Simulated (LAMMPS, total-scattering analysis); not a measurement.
## Which pattern belongs to which temperature?

(Rb0.51,K0.49)Cl (Rb 25.5, K 24.5, Cl 50.0 atom %) was run from a melt by classical molecular dynamics (LAMMPS) with the Lennard-Jones and Coulomb ion parameters for SPC/E (Joung and Cheatham, J. Phys. Chem. B 112, 9020 (2008)), full charges, 1000 atoms, and sampled at 1000, 1200 and 1600 K. The totals are in Faber–Ziman form. Below 4 Å⁻¹ the partials are summed on the cell's own reciprocal vectors (from 0.16 Å⁻¹) and folded with a Gaussian of σ = 0.07 Å⁻¹; above it they are transforms of g(r) out to 16.0 Å, tapered over the last 40 %. X-rays take neutral-atom form factors, neutrons coherent lengths (Rb 7.08, K 3.67, Cl 9.5792 fm). G(r) = 4πrρ₀[g(r) − 1] carries the resolution of a Lorch-windowed transform up to 25 Å⁻¹. The patterns are simulated, not measured. These ion parameters were fitted for water; with full charges and no polarisation the melts tend to be sluggish and to freeze at too high a temperature.

X-ray S(Q):

```
Q (Å⁻¹)     A     B     C
   1.00  0.39  0.25  0.18
   1.25  0.58  0.44  0.37
   1.50  0.79  0.76  0.76
   1.75  0.93  0.92  0.93
   2.00  1.12  1.16  1.24
   2.25  1.18  1.22  1.24
   2.50  1.22  1.12  1.11
   2.75  1.11  1.08  1.09
   3.00  0.99  0.97  1.04
   3.25  0.88  0.85  0.86
   3.50  0.89  0.82  0.82
   3.75  0.91  0.89  0.92
   4.00  1.01  1.03  1.05
   4.25  1.08  1.11  1.13
   4.50  1.08  1.11  1.12
   4.75  1.04  1.04  1.04
   5.00  0.99  0.97  0.97
   5.25  0.95  0.94  0.92
   5.50  0.95  0.94  0.92
   5.75  0.97  0.97  0.97
   6.00  1.00  1.01  1.02
   6.25  1.03  1.04  1.05
   6.50  1.03  1.04  1.05
   6.75  1.02  1.02  1.02
   7.00  1.00  0.99  0.99
   7.25  0.98  0.98  0.97
   7.50  0.98  0.97  0.97
   7.75  0.98  0.98  0.98
   8.00  1.00  1.00  1.01
```

Maxima of the X-ray G(r), r in Å (Å⁻²): A: 3.13 (0.6), 4.87 (0.1); B: 3.16 (0.8), 4.75 (0.1), 7.05 (0.0), 9.36 (0.1); C: 3.17 (0.9), 4.55 (0.1), 6.61 (0.1), 9.15 (0.1).

**Question.** Match A to C with the temperatures and say which state each is in.

The highest of the first maxima of G(r) sinks as thermal motion grows: C 0.93, B 0.78, A 0.62. The oscillations beyond 6 Å have r.m.s. C 0.05, B 0.03, A 0.01 Å⁻².

| pattern | T (K) | state | density (g/cm³) | largest m.s.d. (Å²) | Q6 |
| --- | --- | --- | --- | --- | --- |
| C | 1000 | liquid | 1.768 | 17.34 | 0.02 |
| B | 1200 | liquid | 1.622 | 32.65 | 0.02 |
| A | 1600 | liquid | 1.327 | 82.84 | 0.02 |

Q6 is the global bond-order parameter: in a liquid or glass it falls as one over the root of the number of bonds (a few hundredths in 600 atoms, up to 0.15 in 64), and in a crystal it lies between about 0.1 and 0.65 by structure.

Measured cost of a run of the study that this comes from (LAMMPS, dynamics of 29137 steps in all, K49Rb51Cl100, 1000 atoms): 96 s on 1 thread of Intel Xeon Platinum 8559C (Emerald Rapids), shared host.

[Logs are printed without paths, hosts, clocks, repeated set-up lines and the standing remarks that a program may print on its own settings, such as how far it seeks lower states.]
